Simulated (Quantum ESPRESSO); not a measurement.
## EuS: a ladder in the form of the Hubbard term

How much do the magnetic results of EuS hang on the form of the Hubbard term?

Program: Quantum ESPRESSO 7.5. Level of theory: PBE with U = 6 eV on Eu f (atomic projectors); plane waves with SSSP 1.3 efficiency PBE potentials, no spin-orbit coupling (settings of the first rung). Results are calculated unless marked as measured.

Report form: the programs' logs are mostly left out.

The database entry behind the starting cell differs from later determinations by our own check (0.1 to 0.3 % short, probably kX units), so it need not match the best structure at ambient conditions.

## Step 1: Starting point

It takes space group Fm-3m (No. 225, cubic). The conventional cell has a = 5.957 Å, b = 5.957 Å, c = 5.957 Å, α = 90.00°, β = 90.00°, γ = 90.00°. Nearest to Eu lie 6 S at 2.98 Å. Nearest to S lie 6 Eu at 2.98 Å. Farther neighbours and most contacts between anions are not listed.

The cell comes from the Crystallography Open Database.

## Step 2: Rung 1, start ferro +

The input, pw.in:

```
&CONTROL
  calculation = 'scf'
  prefix = 'pwscf'
  outdir = './tmp'
  pseudo_dir = './pseudo'
  disk_io = 'nowf'
/
&SYSTEM
  ibrav = 0
  nat = 2
  ntyp = 2
  ecutwfc = 50
  ecutrho = 400
  nbnd = 22
  occupations = 'smearing'
  smearing = 'fd'
  degauss = 0.00367493
  nspin = 2
  starting_magnetization(1) = 0.4118
  starting_magnetization(2) = 0
/
&ELECTRONS
  conv_thr = 4d-09
  electron_maxstep = 150
  mixing_beta = 0.3
/
ATOMIC_SPECIES
Eu    151.9640 Eu.paw.z_17.atompaw.wentzcovitch.v1.2.upf
S      32.0600 s_pbe_v1.4.uspp.F.UPF
CELL_PARAMETERS bohr
   0.0000000000    5.6285492622    5.6285492622
   5.6285492622    0.0000000000    5.6285492622
   5.6285492622    5.6285492622    0.0000000000
ATOMIC_POSITIONS crystal
Eu      0.0000000000    0.0000000000    0.0000000000
S       0.5000000000    0.5000000000    0.5000000000
K_POINTS automatic
6 6 6 0 0 0
HUBBARD {atomic}
U Eu-4f 6.0000
```

On the command line:

```
OMP_NUM_THREADS=1 mpirun -n 2 pw.x -nk 2 -in pw.in > pw.out
```

Wall time 62 s (2 MPI ranks of Intel Xeon Platinum 8259CL at 2.50GHz (Skylake/Cascade Lake), shared host); peak memory 0.63 GiB.

Spin moment in the atom's sphere by atom:

| atom | spin moment in the atom's sphere (μB) |
| --- | --- |
| Eu1 | 6.85 |
| S2 | -0.07 |

Read from the output:

```yaml
magnetization: 7 μB
final_state: ferromagnetic
```

## Step 3: Rung 1, start antiferro q=(0,1/2,1/2) +-

The wavevector q is in fractions of the reciprocal vectors of the crystal's primitive cell, as the cells of these inputs are built from it; moments change sign between cells as cos(2π q·R).

The input, pw.in:

```
&CONTROL
  calculation = 'scf'
  prefix = 'pwscf'
  outdir = './tmp'
  pseudo_dir = './pseudo'
  disk_io = 'nowf'
/
&SYSTEM
  ibrav = 0
  nat = 4
  ntyp = 3
  ecutwfc = 50
  ecutrho = 400
  nbnd = 32
  occupations = 'smearing'
  smearing = 'fd'
  degauss = 0.00367493
  nspin = 2
  starting_magnetization(1) = 0.4118
  starting_magnetization(2) = -0.4118
  starting_magnetization(3) = 0
/
&ELECTRONS
  conv_thr = 8d-09
  electron_maxstep = 150
  mixing_beta = 0.3
/
ATOMIC_SPECIES
Eu1   151.9640 Eu.paw.z_17.atompaw.wentzcovitch.v1.2.upf
Eu2   151.9640 Eu.paw.z_17.atompaw.wentzcovitch.v1.2.upf
S      32.0600 s_pbe_v1.4.uspp.F.UPF
CELL_PARAMETERS bohr
   0.0000000000    5.6285492622    5.6285492622
  11.2570985244    0.0000000000   11.2570985244
  11.2570985244    5.6285492622    5.6285492622
ATOMIC_POSITIONS crystal
Eu1     0.0000000000    0.0000000000    0.0000000000
Eu2     0.0000000000    0.5000000000    0.0000000000
S       0.5000000000    0.0000000000    0.5000000000
S       0.5000000000    0.5000000000    0.5000000000
K_POINTS automatic
6 3 6 0 0 0
HUBBARD {atomic}
U Eu1-4f 6.0000
U Eu2-4f 6.0000
```

The job ended after 4.6 min (2 MPI ranks; peak memory 1.3 GiB).

Spin moment in the atom's sphere by atom:

| atom | spin moment in the atom's sphere (μB) |
| --- | --- |
| Eu1 | 6.84 |
| Eu2 | -6.84 |
| S3 | 0.02 |
| S4 | -0.02 |

This step gave:

```
magnetization : 0 μB
final state   : antiferromagnetic
```

## Step 4: Rung 2, start ferro +

The input, pw.in:

```
&CONTROL
  calculation = 'scf'
  prefix = 'pwscf'
  outdir = './tmp'
  pseudo_dir = './pseudo'
  disk_io = 'nowf'
/
&SYSTEM
  ibrav = 0
  nat = 2
  ntyp = 2
  ecutwfc = 50
  ecutrho = 400
  nbnd = 22
  occupations = 'smearing'
  smearing = 'fd'
  degauss = 0.00367493
  nspin = 2
  starting_magnetization(1) = 0.4118
  starting_magnetization(2) = 0
/
&ELECTRONS
  conv_thr = 4d-09
  electron_maxstep = 150
  mixing_beta = 0.3
/
ATOMIC_SPECIES
Eu    151.9640 Eu.paw.z_17.atompaw.wentzcovitch.v1.2.upf
S      32.0600 s_pbe_v1.4.uspp.F.UPF
CELL_PARAMETERS bohr
   0.0000000000    5.6285492622    5.6285492622
   5.6285492622    0.0000000000    5.6285492622
   5.6285492622    5.6285492622    0.0000000000
ATOMIC_POSITIONS crystal
Eu      0.0000000000    0.0000000000    0.0000000000
S       0.5000000000    0.5000000000    0.5000000000
K_POINTS automatic
6 6 6 0 0 0
HUBBARD {norm-atomic}
U Eu-4f 6.0000
```

Wall time 62 s (2 MPI ranks); peak memory 0.63 GiB.

Read from the output:

| Item | Value |
| --- | --- |
| magnetization | 7 μB |
| final state | ferromagnetic |
| largest moment | 6.852 μB |

## Step 5: Rung 2, start antiferro q=(0,1/2,1/2) +-

The input, pw.in:

```
&CONTROL
  calculation = 'scf'
  prefix = 'pwscf'
  outdir = './tmp'
  pseudo_dir = './pseudo'
  disk_io = 'nowf'
/
&SYSTEM
  ibrav = 0
  nat = 4
  ntyp = 3
  ecutwfc = 50
  ecutrho = 400
  nbnd = 32
  occupations = 'smearing'
  smearing = 'fd'
  degauss = 0.00367493
  nspin = 2
  starting_magnetization(1) = 0.4118
  starting_magnetization(2) = -0.4118
  starting_magnetization(3) = 0
/
&ELECTRONS
  conv_thr = 8d-09
  electron_maxstep = 150
  mixing_beta = 0.3
/
ATOMIC_SPECIES
Eu1   151.9640 Eu.paw.z_17.atompaw.wentzcovitch.v1.2.upf
Eu2   151.9640 Eu.paw.z_17.atompaw.wentzcovitch.v1.2.upf
S      32.0600 s_pbe_v1.4.uspp.F.UPF
CELL_PARAMETERS bohr
   0.0000000000    5.6285492622    5.6285492622
  11.2570985244    0.0000000000   11.2570985244
  11.2570985244    5.6285492622    5.6285492622
ATOMIC_POSITIONS crystal
Eu1     0.0000000000    0.0000000000    0.0000000000
Eu2     0.0000000000    0.5000000000    0.0000000000
S       0.5000000000    0.0000000000    0.5000000000
S       0.5000000000    0.5000000000    0.5000000000
K_POINTS automatic
6 3 6 0 0 0
HUBBARD {norm-atomic}
U Eu1-4f 6.0000
U Eu2-4f 6.0000
```

Wall time 4 min (2 MPI ranks); peak memory 1.3 GiB.

This step gave:

* magnetization: 0 μB
* final state: antiferromagnetic
* largest moment: 6.844 μB

## Step 6: Rung 3, start ferro +

The input, pw.in:

```
&CONTROL
  calculation = 'scf'
  prefix = 'pwscf'
  outdir = './tmp'
  pseudo_dir = './pseudo'
  disk_io = 'nowf'
/
&SYSTEM
  ibrav = 0
  nat = 2
  ntyp = 2
  ecutwfc = 50
  ecutrho = 400
  nbnd = 22
  occupations = 'smearing'
  smearing = 'fd'
  degauss = 0.00367493
  nspin = 2
  starting_magnetization(1) = 0.4118
  starting_magnetization(2) = 0
/
&ELECTRONS
  conv_thr = 4d-09
  electron_maxstep = 150
  mixing_beta = 0.3
/
ATOMIC_SPECIES
Eu    151.9640 Eu.paw.z_17.atompaw.wentzcovitch.v1.2.upf
S      32.0600 s_pbe_v1.4.uspp.F.UPF
CELL_PARAMETERS bohr
   0.0000000000    5.6285492622    5.6285492622
   5.6285492622    0.0000000000    5.6285492622
   5.6285492622    5.6285492622    0.0000000000
ATOMIC_POSITIONS crystal
Eu      0.0000000000    0.0000000000    0.0000000000
S       0.5000000000    0.5000000000    0.5000000000
K_POINTS automatic
6 6 6 0 0 0
HUBBARD {ortho-atomic}
U Eu-4f 6.0000
```

It took 61 s on 2 MPI ranks; peak memory 0.64 GiB; 2 min of CPU time.

Read from the output:

| Item | Value |
| --- | --- |
| magnetization | 7 μB |
| final state | ferromagnetic |
| largest moment | 6.839 μB |

## Step 7: Rung 3, start antiferro q=(0,1/2,1/2) +-

The input, pw.in:

```
&CONTROL
  calculation = 'scf'
  prefix = 'pwscf'
  outdir = './tmp'
  pseudo_dir = './pseudo'
  disk_io = 'nowf'
/
&SYSTEM
  ibrav = 0
  nat = 4
  ntyp = 3
  ecutwfc = 50
  ecutrho = 400
  nbnd = 32
  occupations = 'smearing'
  smearing = 'fd'
  degauss = 0.00367493
  nspin = 2
  starting_magnetization(1) = 0.4118
  starting_magnetization(2) = -0.4118
  starting_magnetization(3) = 0
/
&ELECTRONS
  conv_thr = 8d-09
  electron_maxstep = 150
  mixing_beta = 0.3
/
ATOMIC_SPECIES
Eu1   151.9640 Eu.paw.z_17.atompaw.wentzcovitch.v1.2.upf
Eu2   151.9640 Eu.paw.z_17.atompaw.wentzcovitch.v1.2.upf
S      32.0600 s_pbe_v1.4.uspp.F.UPF
CELL_PARAMETERS bohr
   0.0000000000    5.6285492622    5.6285492622
  11.2570985244    0.0000000000   11.2570985244
  11.2570985244    5.6285492622    5.6285492622
ATOMIC_POSITIONS crystal
Eu1     0.0000000000    0.0000000000    0.0000000000
Eu2     0.0000000000    0.5000000000    0.0000000000
S       0.5000000000    0.0000000000    0.5000000000
S       0.5000000000    0.5000000000    0.5000000000
K_POINTS automatic
6 3 6 0 0 0
HUBBARD {ortho-atomic}
U Eu1-4f 6.0000
U Eu2-4f 6.0000
```

Run time: 4.7 min. Hardware: 2 MPI ranks; peak memory 1.3 GiB; 9.4 min of CPU time.

Numbers from this step:

```
magnetization  : 0 μB
final state    : antiferromagnetic
largest moment : 6.830 μB
```

## Step 8: Rung 4, start ferro +

The input, pw.in:

```
&CONTROL
  calculation = 'scf'
  prefix = 'pwscf'
  outdir = './tmp'
  pseudo_dir = './pseudo'
  disk_io = 'nowf'
/
&SYSTEM
  ibrav = 0
  nat = 2
  ntyp = 2
  ecutwfc = 50
  ecutrho = 400
  nbnd = 22
  occupations = 'smearing'
  smearing = 'fd'
  degauss = 0.00367493
  nspin = 2
  starting_magnetization(1) = 0.4118
  starting_magnetization(2) = 0
/
&ELECTRONS
  conv_thr = 4d-09
  electron_maxstep = 150
  mixing_beta = 0.3
/
ATOMIC_SPECIES
Eu    151.9640 Eu.paw.z_17.atompaw.wentzcovitch.v1.2.upf
S      32.0600 s_pbe_v1.4.uspp.F.UPF
CELL_PARAMETERS bohr
   0.0000000000    5.6285492622    5.6285492622
   5.6285492622    0.0000000000    5.6285492622
   5.6285492622    5.6285492622    0.0000000000
ATOMIC_POSITIONS crystal
Eu      0.0000000000    0.0000000000    0.0000000000
S       0.5000000000    0.5000000000    0.5000000000
K_POINTS automatic
6 6 6 0 0 0
HUBBARD {atomic}
U Eu-4f 6.7000
J0 Eu-4f 0.7000
```

Wall time 68 s (2 MPI ranks); peak memory 0.63 GiB; 2.3 min of CPU time.

Read from the output:

- magnetization: 7 μB
- final state: ferromagnetic
- largest moment: 6.853 μB

## Step 9: Rung 4, start antiferro q=(0,1/2,1/2) +-

The input, pw.in:

```
&CONTROL
  calculation = 'scf'
  prefix = 'pwscf'
  outdir = './tmp'
  pseudo_dir = './pseudo'
  disk_io = 'nowf'
/
&SYSTEM
  ibrav = 0
  nat = 4
  ntyp = 3
  ecutwfc = 50
  ecutrho = 400
  nbnd = 32
  occupations = 'smearing'
  smearing = 'fd'
  degauss = 0.00367493
  nspin = 2
  starting_magnetization(1) = 0.4118
  starting_magnetization(2) = -0.4118
  starting_magnetization(3) = 0
/
&ELECTRONS
  conv_thr = 8d-09
  electron_maxstep = 150
  mixing_beta = 0.3
/
ATOMIC_SPECIES
Eu1   151.9640 Eu.paw.z_17.atompaw.wentzcovitch.v1.2.upf
Eu2   151.9640 Eu.paw.z_17.atompaw.wentzcovitch.v1.2.upf
S      32.0600 s_pbe_v1.4.uspp.F.UPF
CELL_PARAMETERS bohr
   0.0000000000    5.6285492622    5.6285492622
  11.2570985244    0.0000000000   11.2570985244
  11.2570985244    5.6285492622    5.6285492622
ATOMIC_POSITIONS crystal
Eu1     0.0000000000    0.0000000000    0.0000000000
Eu2     0.0000000000    0.5000000000    0.0000000000
S       0.5000000000    0.0000000000    0.5000000000
S       0.5000000000    0.5000000000    0.5000000000
K_POINTS automatic
6 3 6 0 0 0
HUBBARD {atomic}
U Eu1-4f 6.7000
J0 Eu1-4f 0.7000
U Eu2-4f 6.7000
J0 Eu2-4f 0.7000
```

Wall time 4.6 min (2 MPI ranks); peak memory 1.3 GiB.

Read from the output:

```
magnetization  : 0 μB
final state    : antiferromagnetic
largest moment : 6.845 μB
```

## Step 10: Rung 5, start ferro +

The input, pw.in:

```
&CONTROL
  calculation = 'scf'
  prefix = 'pwscf'
  outdir = './tmp'
  pseudo_dir = './pseudo'
  disk_io = 'nowf'
/
&SYSTEM
  ibrav = 0
  nat = 2
  ntyp = 2
  ecutwfc = 50
  ecutrho = 400
  nbnd = 22
  occupations = 'smearing'
  smearing = 'fd'
  degauss = 0.00367493
  nspin = 2
  starting_magnetization(1) = 0.4118
  starting_magnetization(2) = 0
/
&ELECTRONS
  conv_thr = 4d-09
  electron_maxstep = 150
  mixing_beta = 0.3
/
ATOMIC_SPECIES
Eu    151.9640 Eu.paw.z_17.atompaw.wentzcovitch.v1.2.upf
S      32.0600 s_pbe_v1.4.uspp.F.UPF
CELL_PARAMETERS bohr
   0.0000000000    5.6285492622    5.6285492622
   5.6285492622    0.0000000000    5.6285492622
   5.6285492622    5.6285492622    0.0000000000
ATOMIC_POSITIONS crystal
Eu      0.0000000000    0.0000000000    0.0000000000
S       0.5000000000    0.5000000000    0.5000000000
K_POINTS automatic
6 6 6 0 0 0
HUBBARD {atomic}
U Eu-4f 6.7000
J Eu-4f 0.7000
```

Run time: 60 s. Hardware: 2 MPI ranks; peak memory 0.58 GiB; 2 min of CPU time.

This step gave:

| Property | Result |
| --- | --- |
| magnetization | 7 μB |
| final state | ferromagnetic |
| largest moment | 6.852 μB |

## Step 11: Rung 5, start antiferro q=(0,1/2,1/2) +-

The input, pw.in:

```
&CONTROL
  calculation = 'scf'
  prefix = 'pwscf'
  outdir = './tmp'
  pseudo_dir = './pseudo'
  disk_io = 'nowf'
/
&SYSTEM
  ibrav = 0
  nat = 4
  ntyp = 3
  ecutwfc = 50
  ecutrho = 400
  nbnd = 32
  occupations = 'smearing'
  smearing = 'fd'
  degauss = 0.00367493
  nspin = 2
  starting_magnetization(1) = 0.4118
  starting_magnetization(2) = -0.4118
  starting_magnetization(3) = 0
/
&ELECTRONS
  conv_thr = 8d-09
  electron_maxstep = 150
  mixing_beta = 0.3
/
ATOMIC_SPECIES
Eu1   151.9640 Eu.paw.z_17.atompaw.wentzcovitch.v1.2.upf
Eu2   151.9640 Eu.paw.z_17.atompaw.wentzcovitch.v1.2.upf
S      32.0600 s_pbe_v1.4.uspp.F.UPF
CELL_PARAMETERS bohr
   0.0000000000    5.6285492622    5.6285492622
  11.2570985244    0.0000000000   11.2570985244
  11.2570985244    5.6285492622    5.6285492622
ATOMIC_POSITIONS crystal
Eu1     0.0000000000    0.0000000000    0.0000000000
Eu2     0.0000000000    0.5000000000    0.0000000000
S       0.5000000000    0.0000000000    0.5000000000
S       0.5000000000    0.5000000000    0.5000000000
K_POINTS automatic
6 3 6 0 0 0
HUBBARD {atomic}
U Eu1-4f 6.7000
J Eu1-4f 0.7000
U Eu2-4f 6.7000
J Eu2-4f 0.7000
```

Run time: 4.9 min. Hardware: 2 MPI ranks; peak memory 1.3 GiB.

Read from the output:

| Property | Result |
| --- | --- |
| magnetization | 0 μB |
| final state | antiferromagnetic |
| largest moment | 6.845 μB |

## Step 12: Side by side

Ladder, by row:

| rung | U | state from the first start | state from the second start | second less first (meV a seeded atom) | moment, first (μB) | moment, second (μB) | CPU time (s) |
| --- | --- | --- | --- | --- | --- | --- | --- |
| 1 | Eu f U 6.0 Dudarev atomic | ferromagnetic | antiferromagnetic | 9.544 | 6.852 | 6.845 | 671.4 |
| 2 | Eu f U 6.0 Dudarev norm-atomic | ferromagnetic | antiferromagnetic | 9.554 | 6.852 | 6.844 | 600 |
| 3 | Eu f U 6.0 Dudarev ortho-atomic | ferromagnetic | antiferromagnetic | 10.32 | 6.839 | 6.83 | 684.2 |
| 4 | Eu f U 6.7 J 0.7 with J0 atomic | ferromagnetic | antiferromagnetic | 9.607 | 6.853 | 6.845 | 690.6 |
| 5 | Eu f U 6.7 J 0.7 Liechtenstein atomic | ferromagnetic | antiferromagnetic | 9.547 | 6.852 | 6.845 | 708.9 |

## Step 13: What came out

| Item | Value |
| --- | --- |
| range of the largest moment, first start | 6.84 to 6.85 μB; second start 6.83 to 6.85 μB |
| range of CPU time | 10 min to 12 min |
| range of the energy difference | 9.54 to 10.3 meV a seeded atom |

In words: At one U the projectors alone (rungs 1, 2 and 3) move the moment of the first start from 6.839 to 6.852 μB and the difference from 9.54 to 10.3 meV. The last rungs raise U by J and add J in two forms, which give 6.85 and 6.85 μB. The 4f shell is half filled, so the spin-only picture is fair.

[Logs and program files are shortened in this print: banners, set-up blocks, solver, clock and traceback lines can be left out without a mark of their own.]

[Logs are printed without paths, hosts, clocks, repeated set-up lines and the standing remarks that a program may print on its own settings, such as how far it seeks lower states.]

[Hosts, paths, dates, database ids (printed as entryN), source tags and the programs' standing remarks are cut or masked in the printed files.]

[Where a cell is said to come from a database of computed structures, the database is the Materials Project.]
